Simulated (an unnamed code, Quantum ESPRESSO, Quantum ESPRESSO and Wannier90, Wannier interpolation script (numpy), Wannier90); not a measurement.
# PdRh: intrinsic spin Hall effect

Aim: the intrinsic spin Hall conductivity of PdRh and its change with filling.

Program: Quantum ESPRESSO and Wannier90. Level of theory: PBE, plane waves, spinors with spin–orbit coupling; Wannier interpolation. Results are calculated unless marked as measured.

Report form: the programs' logs are mostly left out.

In doubt: a PseudoDojo file used here is known to give poor structures and forces, which bears on pressures, cells, forces and phonons.

### Step 1. The starting structure

It takes space group R-3m (No. 166, trigonal). The conventional cell has a = 2.758 Å, b = 2.758 Å, c = 13.486 Å, α = 90.00°, β = 90.00°, γ = 120.00°. Pd has 6 Rh at 2.75 Å and 6 Pd at 2.76 Å nearest. Nearest to Rh lie 6 Pd at 2.75 Å and 6 Rh at 2.76 Å. Farther neighbours are not listed.

The cell is taken from the Materials Project. The cell comes from a database of computed structures and need not be a phase that has been made.

### Step 2. SCF on spinors

A spin Hall current needs spin–orbit coupling here, so the states are spinors from the start. The run fixes the density and the energy scale for the windows of the Wannier step.

scf.in reads:

```
&control
  calculation = 'scf', prefix = 'w', outdir = './tmp', pseudo_dir = './pseudo'
/
&system
  ibrav = 0, nat = 2, ntyp = 2
  ecutwfc = 75
  occupations = 'smearing', smearing = 'fd', degauss = 0.003675
  nbnd = 55
  noncolin = .true., lspinorb = .true.
/
&electrons
  conv_thr = 1e-09, mixing_beta = 0.4, mixing_mode = 'plain', electron_maxstep = 100
/
CELL_PARAMETERS angstrom
 1.37921497 0.79629014 4.49524605
 -1.37921497 0.79629014 4.49524605
 0.00000000 -1.59258027 4.49524605
ATOMIC_SPECIES
 Pd 1.0 Pd.upf
 Rh 1.0 Rh.upf
ATOMIC_POSITIONS crystal
 Pd 0.00000000 0.00000000 0.00000000
 Rh 0.50000000 0.50000000 0.50000000
K_POINTS automatic
 9 9 9 0 0 0
```

The run is started by

```
$ OMP_NUM_THREADS=1 mpirun -n 4 pw.x -nk 4 -in scf.in > scf.out
```

It took 3.5 min on 4 MPI ranks of Arm Neoverse V2, shared host.

Numbers from this step:

```
Fermi energy : 20.20 eV
```

The run, held to time reversal, converged; its Fermi energy lies at 20.20 eV on this program's zero.

### Step 3. Reference path

A path that lies mostly off the mesh serves as the test of the interpolation.

bands.in reads:

```
&control
  calculation = 'bands', prefix = 'w', outdir = './tmp', pseudo_dir = './pseudo', verbosity = 'low'
/
&system
  ibrav = 0, nat = 2, ntyp = 2
  ecutwfc = 75
  occupations = 'smearing', smearing = 'fd', degauss = 0.003675
  nbnd = 55
  noncolin = .true., lspinorb = .true.
/
&electrons
  conv_thr = 1e-09, mixing_beta = 0.4, mixing_mode = 'plain', electron_maxstep = 100, diago_full_acc = .true.
/
CELL_PARAMETERS angstrom
 1.37921497 0.79629014 4.49524605
 -1.37921497 0.79629014 4.49524605
 0.00000000 -1.59258027 4.49524605
ATOMIC_SPECIES
 Pd 1.0 Pd.upf
 Rh 1.0 Rh.upf
ATOMIC_POSITIONS crystal
 Pd 0.00000000 0.00000000 0.00000000
 Rh 0.50000000 0.50000000 0.50000000
K_POINTS crystal_b
6
 0.00000000 0.00000000 0.00000000 10
 0.50000000 0.50000000 0.50000000 10
 0.81241416 0.18758584 0.50000000 10
 0.50000000 -0.18758584 0.18758584 10
 0.50000000 0.00000000 -0.00000000 10
 0.00000000 0.00000000 0.00000000 10
```

The run is started by

```
$ OMP_NUM_THREADS=1 mpirun -n 4 pw.x -nk 4 -in bands.in > bands.out
```

It took 63 s on 4 MPI ranks.

### Step 4. States on the Wannier mesh

This interface needs every point of a uniform mesh, without symmetry, and many empty states for the outer window.

nscf.in reads:

```
&control
  calculation = 'nscf', prefix = 'w', outdir = './tmp', pseudo_dir = './pseudo', verbosity = 'low'
/
&system
  ibrav = 0, nat = 2, ntyp = 2
  ecutwfc = 75
  occupations = 'smearing', smearing = 'fd', degauss = 0.003675
  nbnd = 90
  noncolin = .true., lspinorb = .true.
  nosym = .true., noinv = .true.
/
&electrons
  conv_thr = 1e-09, mixing_beta = 0.4, mixing_mode = 'plain', electron_maxstep = 100, diago_full_acc = .true.
/
CELL_PARAMETERS angstrom
 1.37921497 0.79629014 4.49524605
 -1.37921497 0.79629014 4.49524605
 0.00000000 -1.59258027 4.49524605
ATOMIC_SPECIES
 Pd 1.0 Pd.upf
 Rh 1.0 Rh.upf
ATOMIC_POSITIONS crystal
 Pd 0.00000000 0.00000000 0.00000000
 Rh 0.50000000 0.50000000 0.50000000
K_POINTS crystal
216
 0.0000000000 0.0000000000 0.0000000000 0.00462963
 0.0000000000 0.0000000000 0.1666666667 0.00462963
 0.0000000000 0.0000000000 0.3333333333 0.00462963
 ... (the rest of the uniform mesh)
```

The run is started by

```
$ OMP_NUM_THREADS=1 mpirun -n 4 pw.x -nk 4 -in nscf.in > nscf.out
```

Wall time 8.6 min (4 MPI ranks); 35 min of CPU time.

### Step 5. The interface to Wannier90

Overlaps between neighbouring points give spreads and the position operator; the spin matrices serve the spin current.

pw2wan.in reads:

```
&inputpp
  outdir = './tmp', prefix = 'w', seedname = 'w'
  write_mmn = .true., write_amn = .true., write_spn = .true., spn_formatted = .true.
/
```

The run is started by

```
$ OMP_NUM_THREADS=1 mpirun -n 4 pw2wannier90.x -in pw2wan.in > pw2wannier90.out
```

Run time: 88 s. Hardware: 4 MPI ranks; 5.9 min of CPU time.

### Step 6. A variant

This run tests a mistake that is easy to make.

w.win reads:

```
num_wann = 36
num_bands = 74
exclude_bands = 1-16
dis_win_max = 21.2
dis_froz_max = 20.2
dis_num_iter = 100
dis_conv_tol = 1e-7
dis_mix_ratio = 0.8
num_iter = 0
conv_tol = 1e-6
conv_window = 4
num_print_cycles = 50
guiding_centres = true
spinors = true
spn_formatted = true
write_u_matrices = true
begin projections
f=0.000000,0.000000,0.000000:s;p;d
f=0.500000,0.500000,0.500000:s;p;d
end projections
begin unit_cell_cart
ang
 1.37921497 0.79629014 4.49524605
 -1.37921497 0.79629014 4.49524605
 0.00000000 -1.59258027 4.49524605
end unit_cell_cart
begin atoms_frac
Pd 0.00000000 0.00000000 0.00000000
Rh 0.50000000 0.50000000 0.50000000
end atoms_frac
mp_grid = 6 6 6
begin kpoints
 0.0000000000 0.0000000000 0.0000000000
 0.0000000000 0.0000000000 0.1666666667
 0.0000000000 0.0000000000 0.3333333333
 ... (the rest of the uniform mesh)
end kpoints
```

The run is started by

```
$ OMP_NUM_THREADS=1 wannier90.x w > wannier90_bad.out
```

The program refused the input before any cycle.

The program's message: “dis_windows: Energy window contains fewer states than number of target WFs”

The fault put into the input: an outer window too narrow for the functions.

The subspace is picked from the outer window, which must hold at least as many states as functions at every k-point. Its top has to go up.

### Step 7. Wannier90

The subspace is chosen for smoothness across the zone with the frozen states kept; with no localisation steps the functions are the projections of the trial orbitals on that subspace.

Edit w.win of step 6 so:

```diff
@@ -3,4 +3,4 @@
 exclude_bands = 1-16
-dis_win_max = 21.2
-dis_froz_max = 20.2
+dis_win_max = 63.66
+dis_froz_max = 23.2
 dis_num_iter = 100
```

The run is started by

```
$ OMP_NUM_THREADS=1 mpirun -n 4 wannier90.x w > wannier90.out
```

Numbers from this step:

```yaml
gauge_invariant_spread: 27.30 Å²
diagonal_spread: 1.34e-4 Å²
off_diagonal_spread: 20.40 Å²
total_spread: 47.70 Å²
```

### Step 8. Check of the interpolation

Before any sum the model is held against the path.

w.win reads:

```
(the same file with)
geninterp = true
```

The run is started by

```
$ OMP_NUM_THREADS=1 postw90.x w > geninterp.out
```

Wannier model against the run's bands. Electronic bands along the path, in eV, zero at the Fermi level; # counts the bands kept:

```csv
point,#17,#18,#19,#20,#21,#22,#23,#24
Γ,-1.10,-1.10,0.21,0.21,0.39,0.39,0.87,0.87
halfway,-1.23,-1.23,-0.95,-0.95,-0.13,-0.13,0.04,0.04
T,-1.50,-1.50,-1.29,-1.29,-0.58,-0.58,-0.40,-0.40
halfway,-1.04,-1.04,-0.36,-0.36,0.84,0.84,1.01,1.01
H2,-0.18,-0.18,0.21,0.21,6.82,6.82,7.07,7.07
halfway,-0.29,-0.29,0.17,0.17,6.63,6.63,6.93,6.93
H0,-0.18,-0.18,0.21,0.21,6.82,6.82,7.07,7.07
halfway,-0.18,-0.18,-0.05,-0.05,4.97,4.97,5.19,5.19
L,-0.19,-0.19,0.78,0.78,3.76,3.76,4.33,4.33
halfway,-1.28,-1.28,-0.53,-0.53,-0.18,-0.18,5.41,5.41
Γ,-1.10,-1.10,0.21,0.21,0.39,0.39,0.87,0.87
```

The same for DFT:

```csv
point,#17,#18,#19,#20,#21,#22,#23,#24
Γ,-1.10,-1.10,0.21,0.21,0.39,0.39,0.87,0.87
T,-1.50,-1.50,-1.29,-1.29,-0.58,-0.58,-0.40,-0.40
H2,-0.18,-0.18,0.21,0.21,6.23,6.23,6.49,6.49
H0,-0.18,-0.18,0.21,0.21,6.23,6.23,6.49,6.49
L,-0.19,-0.19,0.78,0.78,3.55,3.55,4.08,4.08
Γ,-1.10,-1.10,0.21,0.21,0.39,0.39,0.87,0.87
```

Read from the output:

| Property | Result |
| --- | --- |
| miss along the path near the Fermi energy, r.m.s. | 0.0045 eV |
| miss along the path near the Fermi energy, largest | 0.0559 eV |

### Step 9. Sums over the zone

Now the model is summed over the zone. Several meshes show the convergence; the finer ones use the symmetry of the state to skip equivalent points.

A script takes Wannier90's subspace and gauge as they are, with no iterations of its own, and reads the exact spin matrices. Pairs of states closer than 0.02 eV are damped in the spin and orbital sums (the key broadening serves the optics alone). Meshes are rounded to multiples of the Wannier mesh, and the results are averaged over the point group, which imposes its zeros and equalities. The key l_leaves_out drops the listed p shells from the orbital operator. 

berry.in reads:

```
seed = w
model = wannier90
reduce_mesh = true
fermi_energy = 20.19635
temperature = 300
threads = 4
electrons = 19
meshes = 18 18 18  42 42 42  66 66 66
outer_window = 12.68 63.66
frozen_window = 12.68 23.2
l_leaves_out = 2 5  # p shells of the metals
broadening = 0.05
```

The run is started by

```
$ python berry.py berry.in
```

Run time: 40 s. Hardware: 4 threads; peak memory 0.74 GiB.

The model follows the run's bands within 1.5 eV of the Fermi energy to 4.5 meV r.m.s. and 56 meV at worst, inside the 50 and 400 meV that were set as limits.

On the meshes from coarse to fine the spin Hall component z:xy at 300 K reads 958, 984 and 1089 (hbar/e) S/cm. The last step changes it by about 10 %.

T = 300 K, mesh [66, 66, 66]. Table of spin Hall conductivity by shift of the Fermi energy, zero at the neutral filling; values in (hbar/e) S/cm:

```csv
shift of the Fermi energy (eV),z:xy,x:yz,y:zx
-1.50,65.1,67.1,78.2
-1.40,146,230,167
-1.30,82.5,318,240
-1.20,-31.5,291,249
-1.10,-11.2,130,112
-1.00,163,129,131
-0.90,242,195,210
-0.80,337,269,298
-0.65,494,369,463
-0.55,731,487,566
-0.45,948,659,692
-0.35,1090,764,784
-0.25,1064,883,930
-0.15,854,1033,1086
-0.05,928,1216,1260
0.00,1089,1317,1326
0.05,1238,1361,1333
0.15,1409,1327,1253
0.25,1464,1224,1130
0.35,1268,1037,966
0.45,1134,811,775
0.55,969,603,587
0.65,758,452,442
0.80,598,355,351
0.90,462,305,302
1.00,341,262,260
1.10,282,240,238
1.20,244,224,222
1.30,217,211,210
1.40,195,206,204
1.50,178,199,198
```

The orbital current is built from atom-centred L of d and f shells and p of p-block atoms; its size, and at times its sign, hang on that choice and on the model.

T = 300 K, mesh [66, 66, 66]. Orbital Hall conductivity against shift of the Fermi energy, zero at the neutral filling; values in (hbar/e) S/cm:

```csv
shift of the Fermi energy (eV),z:xy,x:yz,y:zx
-1.50,4464,3692,3682
-1.40,4593,3479,3872
-1.30,4382,3465,4102
-1.20,4030,3624,4192
-1.10,3794,3770,4117
-1.00,3730,3860,4072
-0.90,3733,3890,4132
-0.80,3708,3904,4228
-0.65,3618,3910,4389
-0.55,3531,3897,4434
-0.45,3418,3815,4258
-0.35,3203,3596,3888
-0.25,2855,3172,3459
-0.15,2573,2596,3057
-0.05,2310,1767,2613
0.00,2194,1208,2322
0.05,2049,729,2002
0.15,1621,292,1367
0.25,1031,91.7,761
0.35,566,-31.1,330
0.45,348,-197,147
0.55,96.8,-387,52.1
0.65,-64.1,-431,-6.7
0.80,-177,-315,-100
0.90,-208,-217,-158
1.00,-150,-139,-109
1.10,-93.6,-63.2,-52.7
1.20,-38.8,5.3,0.6
1.30,2.3,54.7,40.8
1.40,40.6,109,77.6
1.50,73.5,130,112
```

### Step 10. Spin Hall conductivity by postw90

postw90 gives one component by its own formula, as a check of size and sign.

w.win reads:

```
(the same file with)
berry = true
berry_task = shc
shc_method = qiao
berry_kmesh = 18 18 18
shc_alpha = 1
shc_beta = 2
shc_gamma = 3
kubo_adpt_smr = false
kubo_smr_fixed_en_width = 0.05
fermi_energy_min = 19.1964
fermi_energy_max = 21.1964
fermi_energy_step = 0.1
```

The run is started by

```
$ OMP_NUM_THREADS=1 mpirun -n 4 postw90.x w > shc.out
```

T = 0 K, mesh [18, 18, 18]. Table of spin Hall conductivity, z:xy by shift of the Fermi energy, zero at the Fermi energy typed for the model:

```csv
shift of the Fermi energy (eV),"spin Hall conductivity, z:xy ((hbar/e) S/cm)"
-1.000,158
-0.900,274
-0.800,552
-0.700,533
-0.600,690
-0.500,539
-0.400,1048
-0.300,2040
-0.200,1352
-0.100,1121
0.000,915
0.100,1092
0.200,1226
0.300,878
0.400,39.5
0.500,1848
0.600,633
0.700,819
0.800,612
0.900,569
1.000,241
```

The scan is centred on the Fermi energy typed for the model. At zero temperature and on this coarse mesh it is a rough check: at zero shift it gives 915, and the dense sum at 300 K gave 1089 for this component. The two also damp close pairs of states differently (0.05 and 0.02 eV), which matters where spin–orbit splittings are that small.

### Step 11. Size in conductance quanta

The volume an atom is 14.81 Å³, and its cube root, d = 2.46 Å, serves as a length scale. One conductance quantum over that length gives (e²/h)/d = 3.874×10⁻⁵ S / 2.46×10⁻⁸ cm = 1575 S/cm. The computed 1089 (ħ/e) × S/cm is 0.69 of that. For a sample with a resistivity of 50 μΩ cm (σ = 2×10⁴ S/cm, a value assumed for the example) the spin Hall angle, θ = (2e/ħ) σ_s/σ, would be 2 × 1089/20000 = 11 %; authors who leave out the factor 2 quote half of that.

### Step 12. Outcome

- spin Hall conductivity z:xy (spin:current,field) at 300 K: 1089 (hbar/e) S/cm
- orbital Hall conductivity z:xy at 300 K, atom-centred L of d and f shells and p of p-block atoms: 2194 (hbar/e) S/cm
- Wannier functions: 36, miss along the path 4.5 meV r.m.s. near the Fermi energy

**Reading.** The spin Hall conductivity z:xy is 1089 (hbar/e) S/cm, a sizeable value. Within ±1.0 eV this spin Hall component is largest in size, about 1471, with the Fermi energy shifted by 0.20 eV; away from zero shift the mesh wasn't checked. Along the transition series the intrinsic spin Hall conductivity tends to be negative up to about seven s and d electrons an atom and positive beyond, following the sign of L·S. This crystal has 9.5, and its sign follows the trend. Only the intrinsic part is computed; wherever there are carriers, scattering adds side-jump and skew parts of either sign. The cell comes from a database of computed structures and need not be a phase that has been made.

[Logs and program files are shortened in this print: banners, set-up blocks, solver, clock and traceback lines can be left out without a mark of their own.]

[Logs are printed without paths, hosts, clocks, repeated set-up lines and the standing remarks that a program may print on its own settings, such as how far it seeks lower states.]

[Hosts, paths, dates, database ids (printed as entryN), source tags and the programs' standing remarks are cut or masked in the printed files.]

[Where a cell is said to come from a database of computed structures, the database is the Materials Project.]

[Lattice constants of own cells that a recipe calls measured were typed without a cited source.]

[This study's Quantum ESPRESSO runs used version 7.5.]
